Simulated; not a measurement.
## Collinear magnetic orders of EuCo2As2: cost of one run

PBE with U = 6 eV on Eu f; plane-wave spin-polarised DFT, collinear, PAW, self-consistent single point; PAW set soft_1. The cell holds 10 atoms.

This order needs a doubled cell of 10 atoms.

input.yaml reads:

```yaml
crystal:
  lattice:
    - [-2.01194419, 2.01194419, 5.20845008]
    - [4.02388838, -4.02388838, 10.41690016]
    - [2.01194419, 2.01194419, -5.20845008]
  atoms:
    - { symbol: Eu, position: [0.0, 0.0, 0.0], spin: 7.0 }
    - { symbol: Eu, position: [0.0, 0.5, 0.0], spin: -7.0 }
    - { symbol: Co, position: [0.75, 0.125, 0.5], spin: 2.0 }
    - { symbol: Co, position: [0.75, 0.625, 0.5], spin: -2.0 }
    - { symbol: Co, position: [0.25, 0.375, 0.5], spin: 2.0 }
    - { symbol: Co, position: [0.25, 0.875, 0.5], spin: -2.0 }
    - { symbol: As, position: [0.36007149, 0.180035745, 0.0] }
    - { symbol: As, position: [0.36007149, 0.680035745, 0.0] }
    - { symbol: As, position: [0.63992851, 0.319964255, 0.0] }
    - { symbol: As, position: [0.63992851, 0.819964255, 0.0] }
magnetization:
  spin_polarized: true
kpoints:
  mp_grid: { grid: [12, 6, 12] }
hamiltonian:
  xc: pbe
  hubbard:
    sites: [{ species: Eu, l: f, u_eff: 6.0 }]
    projectors: ortho-atomic
  pseudopotentials: { kind: paw, paw: { folder: soft_1 } }
scf:
  occupations: { method: fermi_dirac, width: 0.05 }
  lower_state_search: "off"
checkpoint:
  write: ground.run
  compress: false
  write_wavefunctions: false
  write_every: 100000
```

Run with:

```console
$ dft run input.yaml --threads 4 --pin off --max-ram 8192MiB --backend cpu --events-out ev --progress --plain --runs-dir out
```

The cutoff in use is 420 eV. For reference, a run of the same kind (5 atoms, 163 k-points, 56 bands, 1,645 plane waves and two spins; 20 SCF cycles) took 24 s and 1.5 GiB on the same hardware.

Q: Estimate wall time and peak memory on 4 threads of Intel Xeon 6975P-C (Granite Rapids), shared host.

A cutoff of 420 eV is a sphere of radius 10.5 Å⁻¹, so a cell of 169 Å³ holds about V·G³/6π² = 3,296 plane waves. Symmetry cuts the 12×6×12 mesh from 864 to 242 points. The run has 242 k-points, 111 bands, 3,293 plane waves and two spins. Taking the work of a cycle as k-points × spins × bands × plane waves, that is 5.9 times the reference, or 2.4 min at the reference's 20 cycles. The run needed 26 SCF cycles, which makes it about 3.1 min. One copy of the wavefunctions takes 2.6 GiB at 16 bytes a coefficient, against 0.45 GiB in the reference; grids, projectors and work arrays come on top. Measured: about 2.9 min, with a peak of 5.7 GiB. The estimate holds within 25 %.

[Logs and program files are shortened in this print: banners, set-up blocks, solver, clock and traceback lines can be left out without a mark of their own.]

[Logs are printed without paths, hosts, clocks, repeated set-up lines and the standing remarks that a program may print on its own settings, such as how far it seeks lower states.]

[Hosts, paths, dates, database ids (printed as entryN), source tags and the programs' standing remarks are cut or masked in the printed files.]

[Where a cell is said to come from a database of computed structures, the database is the Materials Project.]
